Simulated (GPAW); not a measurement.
# Dielectric function and optical constants of TaP, part 2 of 2

Aim: the dielectric function of TaP, and the optical constants that follow from it.

GPAW 26.7.0; DFT, revPBE, plane-wave PAW (GPAW data sets), scalar-relativistic, RPA, optical limit.

So far. Step 2 (Ground state): There are states at the Fermi level within the smearing, so the occupations stay smeared and the carriers get a Drude term.

## 4. Dielectric function, RPA

Transitions between filled and empty bands, summed over the zone, give the optical response, so mesh, band count and broadening shape it.

The induced potential is part of this response.

This step: DFT, revPBE, plane-wave PAW (GPAW data sets), scalar-relativistic, RPA, optical limit (GPAW 26.7.0).

Input file df.py:

```python
from gpaw.response.df import DielectricFunction

df = DielectricFunction('full.gpw', frequencies={'type': 'nonlinear', 'domega0': 0.03, 'omega2': 8},
                        ecut=30,
                        eta=0.1,
                        nbands=50,
                        rate=0.2,
                        txt='df.txt')
for direction in ['x', 'z']:
    df.get_dielectric_function(xc='RPA', direction=direction, filename=f'df_{direction}.csv')
```

On the command line:

```bash
$ OMP_NUM_THREADS=1 python df.py
```

Numbers of over 12 decimals in the logs are rounded to 6 here.

Output:

```text
Using integrator: PointIntegrator
NonLinearFrequencyDescriptor(from 0.000 to 94.979 eV, 536 points)
Nonperiodic BCs:  [False False False]
Using integrator: PointIntegrator
NonLinearFrequencyDescriptor(from 0.000 to 94.979 eV, 536 points)
Nonperiodic BCs:  [False False False]
Using integrator: PointIntegrator

Calculating chi0 body with:
    Ground state adapter containing:
    Number of spins: 1
    Number of kpoints: 2744
    Number of irreducible kpoints: 244
    Number of completely occupied states: 16
    Number of partially occupied states: 22

    Linear response parametrization:
    q_c: [0.0, 0.0, 0.0]
    Number of frequency points: 536
    Planewave cutoff: 30.0
    Number of bands: 50
    Number of planewaves: 25
    Broadening (eta): 0.1

Integrating chi0 body.

Symmetries of q_c:
    Direct symmetries (Uq -> q): 8
    Indirect symmetries (TUq -> q): 8
In total 16 allowed symmetries.

244 groups of equivalent kpoints. 91.107872% reduction.

Integral kind: spectral function

Calculating chi0 optical extensions with:
    Ground state adapter containing:
    Number of spins: 1
    Number of kpoints: 2744
    Number of irreducible kpoints: 244
    Number of completely occupied states: 16
    Number of partially occupied states: 22

    Linear response parametrization:
    Number of frequency points: 536
    Planewave cutoff: 30.0
    Number of bands: 50
    Number of planewaves: 25
    Broadening (eta): 0.1
Integrating chi0 head and wings.

Symmetries of q_c:
    Direct symmetries (Uq -> q): 8
    Indirect symmetries (TUq -> q): 8
In total 16 allowed symmetries.

244 groups of equivalent kpoints. 91.107872% reduction.

Integral kind: spectral function wings

Calculating drude chi0 with:
    Number of frequency points:536
    Plasma frequency decay rate: 0.2 eV

    Ground state adapter containing:
    Number of spins: 1
    Number of kpoints: 2744
    Number of irreducible kpoints: 244
    Number of completely occupied states: 16
    Number of partially occupied states: 22

Symmetries of q_c:
    Direct symmetries (Uq -> q): 8
    Indirect symmetries (TUq -> q): 8
In total 16 allowed symmetries.

244 groups of equivalent kpoints. 91.107872% reduction.

Integral kind: intraband
Plasma frequency:
[[6.11+0.j 0.  +0.j 0.  +0.j]
 [0.  +0.j 6.11+0.j 0.  -0.j]
 [0.  +0.j 0.  -0.j 2.57-0.j]]
```

It took 3.5 min on 1 thread of Arm Neoverse V1, shared host; peak memory 0.33 GiB.

Some rows of df_x.csv (energy; Re and Im without local fields; Re and Im with them):

```text
0.000000, 1153.290600, 0.000000, 1153.204369, -0.000000
0.555532, -76.587442, 112.215828, -76.588634, 112.213165
1.143969, -10.337128, 32.970185, -10.344940, 32.999072
1.768324, -5.268863, 23.688415, -5.249436, 23.583327
2.431988, 2.249173, 17.639885, 2.263444, 17.629429
3.138794, -0.171352, 18.652454, -0.040876, 18.703462
3.893091, -2.083400, 12.171447, -2.025761, 12.274269
4.699832, -1.724543, 8.859193, -1.850285, 8.951893
5.564682, -0.203213, 8.709408, -0.436647, 8.685615
6.494155, 0.733600, 9.905188, 0.679518, 9.651365
7.495775, -5.266942, 9.093068, -4.999031, 9.093179
8.578281, -5.188461, 5.056215, -5.096934, 5.136333
9.751884, -3.529418, 3.053888, -3.516503, 3.081518
11.028587, -2.689144, 2.278781, -2.644192, 2.279442
12.422601, -1.983109, 1.735736, -1.860962, 1.777412
13.950874, -1.939805, 1.311964, -1.907143, 1.528164
15.633783, -1.119774, 0.574299, -1.143821, 0.708672
17.496047, -0.581285, 0.442790, -0.620461, 0.580548
19.567954, -0.231188, 0.230072, -0.375107, 0.359828
```

Sum at mesh points, not converged in k. Im ε against photon energy; read off at these points:

```
photon energy (eV)  E ∥ x  E ∥ z
              1.00   39.3   17.7
              1.50   28.3   32.4
              2.00   17.9   24.6
              2.50   17.6   19.5
              2.90   20.8   24.6
              3.00   19.8   24.5
              3.50   16.6   18.8
              4.00   12.4   16.6
              4.50   10.3   10.4
              5.00   8.65   9.50
              5.50   8.95   7.39
              6.00   8.05   4.64
              6.50   9.66   3.59
              7.00   11.7   3.47
              7.15   12.6   3.51
              7.50   9.06   2.85
              8.00   7.93   3.30
              8.50   5.42   3.44
              9.00   4.05   3.05
              9.50   3.37   3.68
             10.00   2.90   3.20
             10.50   2.95   2.73
             11.00   2.32   2.06
             11.50   2.26   2.15
             12.00   1.93   2.26
             12.50   1.70   1.67
             13.00   1.99   1.55
             13.50   1.80   1.45
             14.00   1.47   1.56
             14.50   1.00   1.33
             15.00  0.889   1.23
             15.50  0.723   1.00
             16.00  0.654  0.764
             16.50  0.615  0.834
             17.00  0.565  0.791
             17.50  0.581  0.752
             18.00  0.523  0.765
             18.50  0.450  0.756
             19.00  0.393  0.752
             19.50  0.363  0.798
```

Values under 1 per cm are given as 1; sum at mesh points, not converged in k. Absorption coefficient against photon energy:

```
photon energy (eV)  E ∥ x (1/cm)  E ∥ z (1/cm)
              1.01         5.8e5         1.7e5
              1.99         6.3e5         5.8e5
              3.02         9.6e5         1.0e6
              3.98         1.1e6         1.3e6
              4.98         1.1e6         1.3e6
              6.02         1.2e6         1.4e6
              6.99         1.7e6         1.2e6
              8.03         2.2e6         1.1e6
              9.02         2.1e6         1.2e6
             10.03         2.0e6         1.6e6
             11.03         2.0e6         1.4e6
             12.02         1.9e6         1.6e6
             13.00         1.9e6         1.5e6
             14.04         2.1e6         1.5e6
             14.96         1.9e6         1.6e6
             16.03         1.7e6         1.3e6
             16.96         1.6e6         1.2e6
             18.05         1.5e6         1.1e6
             18.97         1.4e6         1.1e6
```

The reflectivity at normal incidence has structure finer than the step of the table below, so its rows give means over 0.5 eV, whole bins alone (the curve runs from 0.619 to 19.9 eV). Peaks (eV: height): E ∥ x 3.47: 56.6, 5.42: 42.6, 7.44: 55.5, 8.83: 61.2, 11.18: 55.9, 12.02: 51.5, 15.34: 59.4; E ∥ z 1.66: 57.6, 3.55: 58.2, 4.20: 59.6, 5.77: 59.6, 8.45: 34.7, 10.81: 39.2, 12.42: 38.2.

Sum at mesh points, not converged in k. The reflectivity at normal incidence by photon energy; means over each step:

```
photon energy (eV)  E ∥ x (%)  E ∥ z (%)
               1.0       72.9       51.8
               1.5       63.6       56.6
               2.0       54.7       53.4
               2.5       49.7       50.4
               3.0       52.5       55.3
               3.5       55.0       56.8
               4.0       49.5       55.8
               4.5       48.8       55.8
               5.0       41.3       52.4
               5.5       41.4       57.6
               6.0       39.2       57.0
               6.5       40.0       50.3
               7.0       46.3       41.6
               7.5       54.0       37.6
               8.0       56.0       29.8
               8.5       59.6       33.6
               9.0       60.6       29.9
               9.5       57.7       30.8
              10.0       56.6       36.7
              10.5       52.4       36.9
              11.0       54.9       35.1
              11.5       49.4       29.7
              12.0       50.0       34.3
              12.5       48.7       36.4
              13.0       42.8       33.0
              13.5       47.5       28.5
              14.0       54.5       29.1
              14.5       58.0       30.9
              15.0       57.6       32.9
              15.5       58.2       33.1
              16.0       55.6       30.6
              16.5       52.7       24.8
              17.0       50.5       23.5
              17.5       46.5       19.3
              18.0       48.1       17.1
              18.5       48.7       15.9
              19.0       49.2       14.9
              19.5       48.4       16.1
```

Sum at mesh points, not converged in k. The loss function −Im 1/ε at q → 0 by energy loss; read off at these points:

```
energy loss (eV)   E ∥ x   E ∥ z
               1  0.0200  0.0178
               2  0.0554  0.0353
               3  0.0504  0.0403
               4  0.0798  0.0569
               5   0.115  0.0918
               6   0.124   0.116
               7  0.0855   0.224
               8  0.0883   0.292
               9   0.107   0.317
              10   0.154   0.266
              11   0.188   0.389
              12   0.241   0.366
              13   0.325   0.513
              14   0.253   0.566
              15   0.328   0.620
              16   0.474    1.04
              17   0.681    1.20
              18   0.821    1.31
              19    1.10    1.31
```

Sum at mesh points, not converged in k. Table of Im ε, E ∥ x by photon energy; read off at these points:

```
photon energy (eV)  without local fields  with local fields
              1.00                  39.3               39.3
              1.50                  28.3               28.3
              2.00                  18.0               17.9
              2.50                  17.7               17.6
              2.90                  20.9               20.8
              3.00                  19.8               19.8
              3.50                  16.6               16.6
              4.00                  12.2               12.4
              4.50                  10.2               10.3
              5.00                  8.60               8.65
              5.50                  8.94               8.95
              6.00                  8.21               8.05
              6.50                  9.92               9.66
              7.00                  12.2               11.7
              7.15                  13.0               12.6
              7.50                  9.06               9.06
              8.00                  7.88               7.93
              8.50                  5.33               5.42
              9.00                  3.94               4.05
              9.50                  3.33               3.37
             10.00                  2.89               2.90
             10.50                  2.93               2.95
             11.00                  2.32               2.32
             11.50                  2.25               2.26
             12.00                  1.94               1.93
             12.50                  1.66               1.70
             13.00                  1.93               1.99
             13.50                  1.67               1.80
             14.00                  1.26               1.47
             14.50                 0.869               1.00
             15.00                 0.751              0.889
             15.50                 0.593              0.723
             16.00                 0.527              0.654
             16.50                 0.494              0.615
             17.00                 0.452              0.565
             17.50                 0.443              0.581
             18.00                 0.375              0.523
             18.50                 0.296              0.450
             19.00                 0.267              0.393
             19.50                 0.235              0.363
```

Optical constants at common wavelengths, from n + ik = √ε:

```
wavelength (nm)   n x    k x  R (%) x   1/α x   n z    k z  R (%) z   1/α z
           1550  3.78  7.104     79.4   17 nm  4.93  2.053     49.9   60 nm
            532  3.15  2.837     50.1   15 nm  3.74  2.773     50.4   15 nm
            450  3.36  2.815     50.1   13 nm  3.94  2.942     52.3   12 nm
            405  3.07  3.091     53.0   10 nm  3.61  3.400     56.0  9.5 nm
            308  2.35  2.639     48.3  9.3 nm  2.49  3.290     56.7  7.4 nm
            248  2.04  2.121     40.6  9.3 nm  1.81  2.627     51.1  7.5 nm
            193  2.27  2.084     39.6  7.4 nm  0.93  2.005     51.9  7.7 nm
```

A polished face would reflect 51 % of daylight and look light grey (CIE x = 0.317, y = 0.328 under D65).

## 5. Results

What this shows: At this level (revPBE, RPA) TaP is a metal. The mesh is too coarse to trust the carriers' weight, the reflectivity or the colour to better than tens of per cent. A polished face would reflect 51 % of daylight and look light grey (CIE x = 0.317, y = 0.328 under D65). The carriers' damping of 0.2 eV is typed, not computed; it shapes the response at the lowest energies. Spin-orbit coupling is left out although heavy atoms are present. In this version of GPAW the matrix elements of the optical limit are incomplete, which can lower ε − 1 by up to a tenth where first-row anions or d states rule, and shift it by more in d metals. GPAW's carrier term has the form −ωp²/(ω + i·rate)², which damps like twice the rate and fails at low energy, so the curves leave the lowest energies out. The sum runs over mesh points 0.19 Å⁻¹ apart with no interpolation, so peaks are partly noise of the mesh, and the Drude plasma energy, a sum over the Fermi surface, isn't converged.

[Machine, clock and banner lines and Python warnings are left out of the logs.]

[Logs are printed without paths, hosts, clocks, repeated set-up lines and the standing remarks that a program may print on its own settings, such as how far it seeks lower states.]

[Hosts, paths, dates, database ids (printed as entryN), source tags and the programs' standing remarks are cut or masked in the printed files.]
